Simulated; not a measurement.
## Hf_Mg in MgO (Fm-3m), charge +1

How does the lattice of MgO (Fm-3m) respond to Hf_Mg at charge +1, and which states lie at the filling edge? The model is a cell of 54 host atoms with 1 Mg taken out and 1 Hf put in.

Program: an electronic-structure code. Level of theory: plane-wave PAW DFT, r2SCAN; relaxation and single points of a defect supercell at fixed charge in a uniform background. Results are calculated unless marked as measured.

### Step 1. The starting structure

The cell holds 54 atoms: 26 Mg, 27 O and 1 Hf. Cell: a = 8.925 Å, b = 8.925 Å, c = 8.925 Å, α = 60.0°, β = 60.0°, γ = 60.0°. It derives from MgO (space group Fm-3m). Nearest the centre at fractional (0.667, 0.667, 0.333): Hf51 at 0.00 Å, O28 at 2.10 Å, O44 at 2.10 Å, O32 at 2.10 Å, O34 at 2.10 Å, O46 at 2.10 Å, O50 at 2.10 Å, Mg9 at 2.98 Å. The cell carries charge +1.

As a file:

```xyz
54
Lattice="0.0000 6.3112 6.3112 6.3112 0.0000 6.3112 6.3112 6.3112 0.0000" Properties=species:S:1:pos:R:3 pbc="T T T"
Mg    0.0000    0.0000    0.0000
O     2.1037    2.1037    2.1037
Mg    2.1037    2.1037    0.0000
O     4.2075    4.2075    2.1037
Mg    4.2075    4.2075    0.0000
O     6.3112    6.3112    2.1037
Mg    2.1037    0.0000    2.1037
O     4.2075    2.1037    4.2075
Mg    4.2075    2.1037    2.1037
O     6.3112    4.2075    4.2075
Mg    6.3112    4.2075    2.1037
O     8.4150    6.3112    4.2075
Mg    4.2075    0.0000    4.2075
O     6.3112    2.1037    6.3112
Mg    6.3112    2.1037    4.2075
O     8.4150    4.2075    6.3112
Mg    8.4150    4.2075    4.2075
O    10.5187    6.3112    6.3112
Mg    0.0000    2.1037    2.1037
O     2.1037    4.2075    4.2075
Mg    2.1037    4.2075    2.1037
O     4.2075    6.3112    4.2075
Mg    4.2075    6.3112    2.1037
O     6.3112    8.4150    4.2075
Mg    2.1037    2.1037    4.2075
O     4.2075    4.2075    6.3112
Mg    4.2075    4.2075    4.2075
O     6.3112    6.3112    6.3112
Mg    6.3112    6.3112    4.2075
O     8.4150    8.4150    6.3112
Mg    4.2075    2.1037    6.3112
O     6.3112    4.2075    8.4150
Mg    6.3112    4.2075    6.3112
O     8.4150    6.3112    8.4150
Mg    8.4150    6.3112    6.3112
O    10.5187    8.4150    8.4150
Mg    0.0000    4.2075    4.2075
O     2.1037    6.3112    6.3112
Mg    2.1037    6.3112    4.2075
O     4.2075    8.4150    6.3112
Mg    4.2075    8.4150    4.2075
O     6.3112   10.5187    6.3112
Mg    2.1037    4.2075    6.3112
O     4.2075    6.3112    8.4150
Mg    4.2075    6.3112    6.3112
O     6.3112    8.4150    8.4150
Mg    6.3112    8.4150    6.3112
O     8.4150   10.5187    8.4150
Mg    4.2075    4.2075    8.4150
O     6.3112    6.3112   10.5187
Hf    6.3112    6.3112    8.4150
O     8.4150    8.4150   10.5187
Mg    8.4150    8.4150    8.4150
O    10.5187   10.5187   10.5187
```

Known beforehand: the electronic dielectric constant, 3.24, and the static one, 10.37, from a response run on this crystal (DFPT, PBEsol) at that run's own cell.

The cell's shortest repeat is 8.9 Å.

The total moment is held at 1 μB.

### Step 2. Relaxation, r2SCAN

Each atom starts 0.05 Å or so off its site in a random direction: a symmetric start keeps its symmetry, and would miss off-centre moves and Jahn–Teller distortions. Forces are taken at one point at (¼, ¼, ¼). The cell holds 1 electron fewer than the neutral one, with a uniform background that keeps it neutral on the whole. The electron count is odd, so at least one spin is unpaired; this run locks the moment at 1 μB.

qp1_M1.relax/input.yaml

```yaml
crystal:
  lattice:
    - [0.0, 2.10374764, 2.10374764]
    - [2.10374764, 0.0, 2.10374764]
    - [2.10374764, 2.10374764, 0.0]
  atoms:
    - { symbol: Mg, position: [0.0, 0.0, 0.0] }
    - { symbol: O, position: [0.5, 0.5, 0.5] }
  supercell: [3, 3, 3]
  defects: [{ substitution: { at: 50, symbol: Hf } }]
total_charge: 1
basis:
  ecutwfc: 500
  xc_grid: 2
hamiltonian:
  xc: r2scan
  pseudopotentials: { kind: paw, paw: { folder: soft_1 } }
kpoints:
  mp_grid: { grid: [1, 1, 1], shift: [0.25, 0.25, 0.25] }
magnetization:
  spin_polarized: true
  initial_magnetization: 1
  spin_locking: { lock_magnetization: hard }
scf:
  occupations: { method: fixed }
  max_iter: 100
output:
  forces: true
  charged_corrections: { epsilon: 3.24, static_epsilon: 10.37 }
relax:
  f_tol: 0.02
  max_steps: 80
  random_displacement: { amplitude: 0.05, seed: 2334 }
checkpoint:
  write: "../qp1_M1.relax.run"
  compress: false
  write_wavefunctions: true
  write_every: 100000
```

The run is started by

```sh
$ dft run input.yaml --threads 4 --pin off --max-ram 7536MiB --backend cpu --events-out ev --progress --plain --runs-dir out
```

Numbers of over 12 decimals in the logs are rounded to 6 here.

The program printed:

```text
[... repeated set-up lines and file paths are left out, and long positions are rounded to six places ...]
Warning: This run holds its total moment fixed (magnetization.spin_locking.lock_magnetization: hard) and mixes its density by anderson or broyden (scf.mixing.algorithm, typed or taken by auto). [...]
Engine: dft, x86_64-unknown-linux-gnu
Pseudopotentials: kind: paw
Pseudopotential: Mg, paw, valence charge 10, recommended cutoff 500 eV (meta_gga), soft_1/Mg.paw
Pseudopotential: O, paw, valence charge 6, recommended cutoff 500 eV (meta_gga), soft_1/O.paw
Pseudopotential: Hf, paw, valence charge 26, recommended cutoff 500 eV (meta_gga), soft_1/Hf.paw
Functional definition: r2SCAN
  parameter k0 = 0.174
  parameter k1 = 0.065
  parameter a1 = 4.9479
  exchange = r2scan_x(k0 = k0, k1 = k1, a1 = a1)
  correlation = r2scan_c
Crystal: 54 atoms, lattice volume = 502.776 Å³
Basis set: ecut = 500 eV, 12675 PW (Γ), exchange–correlation on 144×144×144 points (8 copies of the dense FFT grid, shifted against one another)
Bands: 278, of which v1, the nominal top of the filled ones, is band 224 counted from 1 (223 counted from 0)
Symmetry: 1 space group operations
k-points: 1
Non-local potential: Mg, projectors of the file, l = 0: 3, l = 1: 2, l = 2: 1
Non-local potential: O, projectors of the file, l = 0: 2, l = 1: 2, l = 2: 1
Non-local potential: Hf, projectors of the file, l = 0: 3, l = 1: 2, l = 2: 2, l = 3: 3
PAW form: soft (Blöchl's): semilocal exchange-correlation on the pseudo side does not see the compensation charge
PAW frozen core: Mg, regenerated for the run's functional (the file was generated under x = pbe(κ = 0.804, μ = 0.219515), c = pbe(β = 0.066725))
PAW frozen core: O, regenerated for the run's functional (the file was generated under x = pbe(κ = 0.804, μ = 0.219515), c = pbe(β = 0.066725))
PAW frozen core: Hf, regenerated for the run's functional (the file was generated under x = pbe(κ = 0.804, μ = 0.219515), c = pbe(β = 0.066725))
PAW one-centre angular grid: Mg, 302 points (default); XC on 224 Gauss nodes
PAW one-centre angular grid: O, 302 points (default); XC on 160 Gauss nodes
PAW one-centre angular grid: Hf, 974 points (default); XC on 224 Gauss nodes
Initial density: superposition of atomic densities (chi_scale 0.1, normalization cell, long waves kept (reshape's long-wave potential 0.26 eV rms))
Starting moments: Σ|m| = 1 μB on 54 of 54 sites
Initial wavefunctions: pseudopotential atomic-orbital guess
Functional: x = r2scan, c = r2scan; τ floored in thin density (d = 2e-4 eV/Å³)
SCF iter   1: F=—  HF=-81265.324229 eV  |F-HF|=—  |Δ(HF+E_count)|=         —  Δρ=4.93e-2 (↑4.93e-2 ↓4.81e-2)  dr2=4.49e1  dr2_τ=7.24e-1  dr2_m=2.61e-1  M=1.000 μB ∫|m|=1.059 μB  β_m=1.20  ethr=3.10e-3  ⟨swp⟩=4.0  Hψ=1682  notcnv=0  defer=102
preconditioner: auto → Resta (q_TF=auto, 2.675 Å⁻¹)  ε∞=3.1  [insulator: Δε(μ)=0.020 eV  Ē_g=17.345 eV  n_scr=168 (ndim 8)  ℏωp=25.2 eV  f_vac=0.000  ε∞_Penn≈3.1]
spin=Collinear: Resta preconditioning applied to the charge; magnetization (m = ρ↑ − ρ↓) channel mixes plain (no charge-response kernel on spin).
SCF iter   2: F=—  HF=-81265.467219 eV  |F-HF|=—  |Δ(HF+E_count)|=   1.43e-1  Δρ=3.12e-2 (↑3.09e-2 ↓3.12e-2)  dr2=1.50e1  dr2_τ=1.39e-1  dr2_m=1.04e-2  M=1.000 μB ∫|m|=1.109 μB  β_m=1.20  ethr=3.10e-3  ⟨swp⟩=3.0  Hψ=1003  notcnv=0  defer=105  κ⁻¹=1.0e0(r=1)
SCF iter   3: F=—  HF=-81267.053489 eV  |F-HF|=—  |Δ(HF+E_count)|=    1.59e0  Δρ=1.56e-2 (↑1.51e-2 ↓1.56e-2)  dr2=3.45e0  dr2_τ=5.95e-2  dr2_m=5.15e-3  M=1.000 μB ∫|m|=1.073 μB  β_m=1.20  ethr=3.10e-3  ⟨swp⟩=3.0  Hψ=1004  notcnv=0  defer=103  κ⁻¹=1.1e-1(r=2)
SCF iter   4: F=—  HF=-81268.660777 eV  |F-HF|=—  |Δ(HF+E_count)|=    1.61e0  Δρ=5.64e-3 (↑5.64e-3 ↓5.42e-3)  dr2=3.95e-1  dr2_τ=7.33e-3  dr2_m=1.73e-3  M=1.000 μB ∫|m|=1.064 μB  β_m=1.20  ethr=7.71e-4  ⟨swp⟩=3.0  Hψ=933  notcnv=0  defer=103  κ⁻¹=1.3e-2(r=3)
SCF iter   5: F=—  HF=-81268.968864 eV  |F-HF|=—  |Δ(HF+E_count)|=   3.08e-1  Δρ=3.28e-3 (↑3.24e-3 ↓3.28e-3)  dr2=1.39e-1  dr2_τ=3.06e-3  dr2_m=5.02e-4  M=1.000 μB ∫|m|=1.064 μB  β_m=1.20  ethr=8.83e-5  ⟨swp⟩=2.0  Hψ=998  notcnv=0  defer=104  κ⁻¹=1.9e-3(r=4)
SCF iter   6: F=—  HF=-81269.040840 eV  |F-HF|=—  |Δ(HF+E_count)|=   7.20e-2  Δρ=1.08e-3 (↑1.08e-3 ↓8.49e-4)  dr2=9.67e-3  dr2_τ=1.27e-4  dr2_m=5.19e-4  M=1.000 μB ∫|m|=1.065 μB  β_m=1.20  ethr=3.10e-5  ⟨swp⟩=3.0  Hψ=912  notcnv=0  defer=105  κ⁻¹=4.5e-4(r=5)
SCF iter   7: F=—  HF=-81269.041558 eV  |F-HF|=—  |Δ(HF+E_count)|=   7.18e-4  Δρ=6.22e-4 (↑6.02e-4 ↓6.22e-4)  dr2=4.46e-3  dr2_τ=5.64e-5  dr2_m=1.88e-5  M=1.000 μB ∫|m|=1.064 μB  β_m=1.20  ethr=2.16e-6  ⟨swp⟩=2.0  Hψ=976  notcnv=0  defer=105  κ⁻¹=7.1e-5(r=6)
SCF iter   8: F=—  HF=-81269.043437 eV  |F-HF|=—  |Δ(HF+E_count)|=   1.88e-3  Δρ=2.46e-4 (↑2.46e-4 ↓2.45e-4)  dr2=6.04e-4  dr2_τ=1.68e-5  dr2_m=2.66e-5  M=1.000 μB ∫|m|=1.063 μB  β_m=1.20  ethr=9.98e-7  ⟨swp⟩=2.0  Hψ=906  notcnv=0  defer=105  κ⁻¹=1.3e-5(r=7)
SCF iter   9: F=—  HF=-81269.043896 eV  |F-HF|=—  |Δ(HF+E_count)|=   4.59e-4  Δρ=2.17e-4 (↑2.17e-4 ↓1.54e-4)  dr2=3.86e-4  dr2_τ=6.48e-6  dr2_m=1.28e-5  M=1.000 μB ∫|m|=1.064 μB  β_m=1.20  ethr=1.35e-7  ⟨swp⟩=2.0  Hψ=854  notcnv=0  defer=105  κ⁻¹=4.1e-6(r=8)
SCF iter  10: F=—  HF=-81269.044072 eV  |F-HF|=—  |Δ(HF+E_count)|=   1.76e-4  Δρ=1.78e-4 (↑1.78e-4 ↓1.28e-4)  dr2=2.68e-4  dr2_τ=3.14e-6  dr2_m=5.85e-6  M=1.000 μB ∫|m|=1.064 μB  β_m=1.20  ethr=8.63e-8  ⟨swp⟩=2.0  Hψ=809  notcnv=0  defer=105  κ⁻¹=2.7e-6(r=8)
SCF iter  11: F=—  HF=-81269.044193 eV  |F-HF|=—  |Δ(HF+E_count)|=   1.21e-4  Δρ=1.11e-4 (↑1.11e-4 ↓9.26e-5)  dr2=1.26e-4  dr2_τ=1.17e-6  dr2_m=9.65e-7  M=1.000 μB ∫|m|=1.064 μB  β_m=1.20  ethr=5.99e-8  ⟨swp⟩=2.5  Hψ=855  notcnv=0  defer=105  κ⁻¹=3.3e-6(r=8)
SCF iter  12: F=—  HF=-81269.044239 eV  |F-HF|=—  |Δ(HF+E_count)|=   4.69e-5  Δρ=4.07e-5 (↑3.64e-5 ↓4.07e-5)  dr2=1.36e-5  dr2_τ=4.39e-7  dr2_m=8.12e-7  M=1.000 μB ∫|m|=1.064 μB  β_m=1.20  ethr=2.82e-8  ⟨swp⟩=2.5  Hψ=833  notcnv=0  defer=105  κ⁻¹=2.3e-5(r=8)
SCF iter  13: F=—  HF=-81269.044250 eV  |F-HF|=—  |Δ(HF+E_count)|=   1.10e-5  Δρ=3.03e-5 (↑3.03e-5 ↓1.89e-5)  dr2=4.11e-6  dr2_τ=1.75e-7  dr2_m=5.86e-7  M=1.000 μB ∫|m|=1.064 μB  β_m=1.20  ethr=2.24e-9  ⟨swp⟩=4.0  Hψ=1577  notcnv=0  κ⁻¹=2.1e-5(r=8)
SCF iter  14: F=—  HF=-81269.044254 eV  |F-HF|=—  |Δ(HF+E_count)|=   3.37e-6  Δρ=1.95e-5 (↑1.95e-5 ↓1.27e-5)  dr2=1.82e-6  dr2_τ=5.54e-8  dr2_m=1.76e-7  M=1.000 μB ∫|m|=1.064 μB  β_m=1.20  ethr=9.20e-10  ⟨swp⟩=4.0  Hψ=1500  notcnv=0  κ⁻¹=5.6e-5(r=8)
[...]
SCF iter   4: F=—  HF=-81270.356900 eV  |F-HF|=—  |Δ(HF+E_count)|=   6.18e-4  Δρ=4.03e-5 (↑3.65e-5 ↓4.03e-5)  dr2=1.92e-5  dr2_τ=1.68e-7  dr2_m=4.21e-8  M=1.000 μB ∫|m|=1.061 μB  β_m=1.20  ethr=1.68e-8  ⟨swp⟩=2.0  Hψ=886  notcnv=0  defer=101  κ⁻¹=1.2e-3(r=3)
SCF iter   5: F=—  HF=-81270.356903 eV  |F-HF|=—  |Δ(HF+E_count)|=   3.77e-6  Δρ=1.33e-5 (↑1.12e-5 ↓1.33e-5)  dr2=1.67e-6  dr2_τ=4.83e-8  dr2_m=1.04e-7  M=1.000 μB ∫|m|=1.061 μB  β_m=1.20  ethr=4.28e-9  ⟨swp⟩=2.0  Hψ=833  notcnv=0  defer=101  κ⁻¹=4.0e-4(r=4)
SCF iter   6: F=—  HF=-81270.356905 eV  |F-HF|=—  |Δ(HF+E_count)|=   1.17e-6  Δρ=8.22e-6 (↑8.22e-6 ↓6.77e-6)  dr2=4.45e-7  dr2_τ=1.27e-8  dr2_m=2.39e-8  M=1.000 μB ∫|m|=1.061 μB  β_m=1.20  ethr=3.74e-10  ⟨swp⟩=2.0  Hψ=831  notcnv=0  defer=101  κ⁻¹=1.7e-4(r=5)
SCF iter   7: F=—  HF=-81270.356905 eV  |F-HF|=—  |Δ(HF+E_count)|=   8.01e-8  Δρ=5.33e-6 (↑5.33e-6 ↓4.37e-6)  dr2=2.00e-7  dr2_τ=3.97e-9  dr2_m=4.12e-9  M=1.000 μB ∫|m|=1.061 μB  β_m=1.20  ethr=9.95e-11  ⟨swp⟩=2.0  Hψ=819  notcnv=0  defer=101  κ⁻¹=4.0e-5(r=6)
SCF iter   8: F=—  HF=-81270.356905 eV  |F-HF|=—  |Δ(HF+E_count)|=   1.80e-9  Δρ=2.24e-6 (↑1.88e-6 ↓2.24e-6)  dr2=4.77e-8  dr2_τ=6.69e-10  dr2_m=8.96e-10  M=1.000 μB ∫|m|=1.061 μB  β_m=1.20  ethr=2.24e-11  ⟨swp⟩=4.0  Hψ=1551  notcnv=0  κ⁻¹=1.3e-5(r=7)
SCF iter   9: F=—  HF=-81270.356905 eV  |F-HF|=—  |Δ(HF+E_count)|=   1.72e-8  Δρ=9.60e-7 (↑9.60e-7 ↓6.42e-7)  dr2=6.30e-9  dr2_τ=2.38e-10  dr2_m=9.81e-10  M=1.000 μB ∫|m|=1.061 μB  β_m=1.20  ethr=1.07e-11  ⟨swp⟩=3.5  Hψ=1365  notcnv=0  κ⁻¹=2.4e-6(r=8)
SCF iter  10: F=-81270.356905 eV  HF=-81270.356905 eV  |F-HF|=9.90e-10  |Δ(HF+E_count)|=   5.50e-9  Δρ=7.14e-7 (↑7.14e-7 ↓4.60e-7)  dr2=3.11e-9  dr2_τ=1.07e-10  dr2_m=3.67e-10  M=1.000 μB ∫|m|=1.061 μB  ethr=1.41e-12  ⟨swp⟩=3.0  Hψ=1291  notcnv=0
SCF 8 converged in 10 iterations: F = -81270.356905 eV  dr2 = 3.11e-9
relax step   8: F+E_penalty+E_count = -81270.35690464 eV  Δ(F+E_penalty+E_count) = -5.037e-4 eV  max|allowed force component| = 5.956e-3 eV/Å  Δτ_max = 0.0030 Å  (10 SCF iters, accepted)
NSCF: frozen V_eff on 1 k-points
the band table was solved once a step of the walk had ended and its energy, with any forces and stress, was formed, with the checks that follow a solve (2311 applications of the Hamiltonian). They found nothing against the state; [...]
iter 1 solved again at ethr=1.00e-12 eV; its pass at ethr=3.10e-3 eV (dr2=3.10e-9 eV) is discarded
SCF iter   1: F=—  HF=-81270.356905 eV  |F-HF|=—  |Δ(HF+E_count)|=         —  Δρ=7.14e-7 (↑7.14e-7 ↓4.60e-7)  dr2=3.10e-9  dr2_τ=1.07e-10  dr2_m=3.69e-10  M=1.000 μB ∫|m|=1.061 μB  β_m=1.20  ethr=1.00e-12  ⟨swp⟩=2.0  Hψ=1955  notcnv=0
SCF iter   2: F=-81270.356905 eV  HF=-81270.356905 eV  |F-HF|=4.07e-10  |Δ(HF+E_count)|=   2.08e-9  Δρ=6.57e-7 (↑6.57e-7 ↓3.97e-7)  dr2=3.24e-9  dr2_τ=5.24e-11  dr2_m=1.41e-10  M=1.000 μB ∫|m|=1.061 μB  ethr=1.00e-12  ⟨swp⟩=3.0  Hψ=992  notcnv=0
SCF 9 converged in 2 iterations: F = -81270.356905 eV  dr2 = 3.24e-9
NSCF: frozen V_eff on 1 k-points
the band table was solved once a step of the walk had ended and its energy, with any forces and stress, was formed, with the checks that follow a solve (1612 applications of the Hamiltonian). They found nothing against the state; [...]
SCF converged after 2 iterations
Stability not checked: this state was not tested for a lower state beside it, because the mixer in use, unlike msr1, does not test its closes by its own steps (another_mixer; see scf.mixing.algorithm and scf.lower_state_search)
Magnetization: 1.0000 μB (224.0000 up, 223.0000 down)
Absolute magnetization: 1.0742 μB (∫|ρ↑−ρ↓|, with the PAW one-centre terms)
Spin contamination: 0.0023 ħ² per cell (⟨S²⟩ above its minimum at these occupations)
Per-site moments (μB) at R_I (Å): [(0.000334056, 0.860014), (0.000938436, 0.850573), (0.000239744, 0.866647), [... 51 left out ...]
Free energy (F): -81270.356905 eV
Harris-Foulkes:  -81270.356905 eV  (|F-HF|=4.07e-10)
Internal energy: -81270.356905 eV  (E = F + TS)
E sigma→0 (E₀):  -81270.356905 eV
Fermi energy:    13.446029 (↑ 13.446029, ↓ 8.200756) eV
--- Per-component energies (eV) ---
  E_band       = -8090.413044
  E_kinetic    = 6939.863201
  E_local      = -51474.015076  (includes V_loc(G=0)·N_el)
  E_nonlocal   = 6523.499084
  E_hartree    = 18267.179818
  E_xc         = -2885.110657
  E_vxc        = -4073.172928  (∫ρ·V_xc dr)
  E_paw        = -20088.805660  (= ΣΔE_a)
  E_vpaw       = -2796.783842  (= ΣTr[D̂ρ^β])
  E_aug_tail   = 0.007720  (compensation charges beyond the density's cutoff)
  E_vtau       = 255.828886  (kinetic-family band-sum trace: ∫τ·v_τ [+ j·A + Jᵃ·Aᵃ] dr)
  E_ewald      = -38551.753069
  E_core_change = -1.222266  (= ΣΔE_core)
  E_smearing   = -0.000000  (= −TS)
  E_closure    = 0.000000  (closes the sum)
  E_deformation_potential = 18.990343  (in the stress; not in F)
  Σ components = -81270.356905   (vs F -81270.356905, Δ=0.00e0)
--- Forces (eV/Å), atoms counted from 1 ---
  atom   1  Mg     0.00212654    -0.00046431     0.00217292
  atom   2  O     -0.00095386    -0.00194008    -0.00071262
  [... 25 atoms left out ...]
  atom  28  O     -0.00606462     0.00235111     0.00285245
  [... 3 atoms left out ...]
  atom  32  O     -0.00051911     0.00204429     0.00102314
  [... 1 atom left out ...]
  atom  34  O      0.00179640    -0.00096467     0.00118285
  atom  35  Mg     0.00004484     0.00143891    -0.00306322
  [... 8 atoms left out ...]
  atom  44  O     -0.00363446     0.00143767    -0.00403340
  [... 1 atom left out ...]
  atom  46  O      0.00098341    -0.00087590    -0.00410332
  atom  47  Mg     0.00036861     0.00071584    -0.00121939
  [... 2 atoms left out ...]
  atom  50  O      0.00212802    -0.00379262    -0.00438017
  atom  51  Hf    -0.00339531     0.00302241     0.00161500
  [... 1 atom left out ...]
  atom  53  Mg    -0.00165551     0.00212169     0.00007335
  [... 1 atom left out ...]
  max |Σ_I F_I| component: 1.26e-2 eV/Å
--- Charged-cell corrections in eV (Makov–Payne, q = +1.000 e, ε = 10.370) ---
  F (periodic)     = -81270.356905  (uncorrected; the corrections below are reported, never added to it)
  E_corr1          = +0.252188  (monopole, q²α_M/2εL)
  F Makov-Payne    = -81270.104717  (F + E_corr1; no measured alignment; for a localised charge, not one spread in a band: unchecked)
  no potential alignment in this run, which stands beside a crystal: run the host's input off dft write-host-input, and read the two finished runs by dft place-levels (neither reads a slab, a wire or a sheet, whose cell leaves a vacuum)
--- Band table (eV) ---
  k-point 0 ↑: bands = ["-66.7392", "-66.7375", "-66.7372", "-66.7362", [... 270 left out ...] "21.7001", "21.7469", "21.7480", "21.8843"]
  k-point 0 ↓: bands = ["-66.7390", "-66.7374", "-66.7370", "-66.7360", [... 270 left out ...] "21.7526", "21.7608", "21.7620", "21.8991"]
--- Relaxed structure (8 steps of the walk, 5 accepted, 0 SCFs on fresh bases) ---
  F+E_penalty+E_count = -81270.35690464 eV   max|allowed force component| = 5.956e-3 eV/Å
  atoms:
    - { symbol: Mg, position: [0.001509, 0.000987, -0.001941] }
    - { symbol: O, position: [0.166704, 0.166192, 0.166452] }
    [... 25 atoms left out ...]
    - { symbol: O, position: [0.496966, 0.496593, 0.509726] }
    [... 3 atoms left out ...]
    - { symbol: O, position: [0.497047, 0.842224, 0.163999] }
    [... 1 atom left out ...]
    - { symbol: O, position: [0.490622, 0.835754, 0.503201] }
    - { symbol: Mg, position: [0.326214, 0.666183, 0.674050] }
    [... 8 atoms left out ...]
    - { symbol: O, position: [0.842704, 0.496647, 0.163996] }
    [... 1 atom left out ...]
    - { symbol: O, position: [0.836289, 0.490157, 0.503166] }
    - { symbol: Mg, position: [0.666661, 0.325730, 0.674064] }
    [... 2 atoms left out ...]
    - { symbol: O, position: [0.836355, 0.835772, 0.157534] }
    - { symbol: Hf, position: [0.666632, 0.666182, 0.333613] }
    [... 1 atom left out ...]
    - { symbol: Mg, position: [0.666788, 0.666356, 0.670981] }
    [... 1 atom left out ...]
```

Wall time 5.6 min (4 threads of Intel Xeon Platinum 8175M at 2.50GHz (Skylake/Cascade Lake), shared host); peak memory 2.6 GiB; 21 min of CPU time.

Step by step:

```
step  energy less that of the first step (eV)  largest force component (eV/Å)
   1                                   0.0000                          1.6368
   2                                  -1.0022                          0.6813
   3                                  -0.7472                          1.3841
   4                                  -1.2991                          0.1241
   5                                  -1.2880                          0.3344
   6                                  -1.3121                          0.0252
   7                                  -1.3119                          0.0503
   8                                  -1.3126                          0.0060
```

Relaxation steps 3, 5, 7 were tried and not accepted.

The atoms that moved most (Å, from the sites as typed, ahead of the random displacement, the mean shift of all atoms taken out):

```
atom      dx      dy      dz  length
 O28   0.041   0.041  -0.038   0.069
 O50  -0.041  -0.040   0.038   0.069
 O32   0.041  -0.037   0.041   0.068
 O34   0.037  -0.041  -0.041   0.068
 O44  -0.037   0.041   0.041   0.068
 O46  -0.041   0.037  -0.040   0.068
Mg13  -0.045   0.000   0.045   0.064
Mg21   0.045  -0.045   0.000   0.064
```

The largest force component ends at 0.0060 eV/Å, within the tolerance of 0.02 eV/Å. The energy fell by 1.31 eV, counted from the randomly displaced start.

Neighbours of Hf51 at the end:

```
atom  distance (Å)
 O44         2.141
 O34         2.141
 O32         2.142
 O46         2.142
 O28         2.142
 O50         2.142
Mg39         3.012
Mg33         3.012
Mg49         3.012
Mg45         3.012
Mg15         3.013
Mg53         3.013
Mg37         3.038
Mg35         3.038
Mg21         3.039
Mg47         3.039
```

[end of part 1 of 2]

[Logs are printed without paths, hosts, clocks, repeated set-up lines and the standing remarks that a program may print on its own settings, such as how far it seeks lower states.]

[Hosts, paths, dates, database ids (printed as entryN), source tags and the programs' standing remarks are cut or masked in the printed files.]

[A defect's name tells the site on which it was built; relaxed atoms can leave that site.]

[For some hosts the program warned that the k-mesh of the response run may be too coarse for force constants and the static dielectric constant; such warnings are not shown here.]
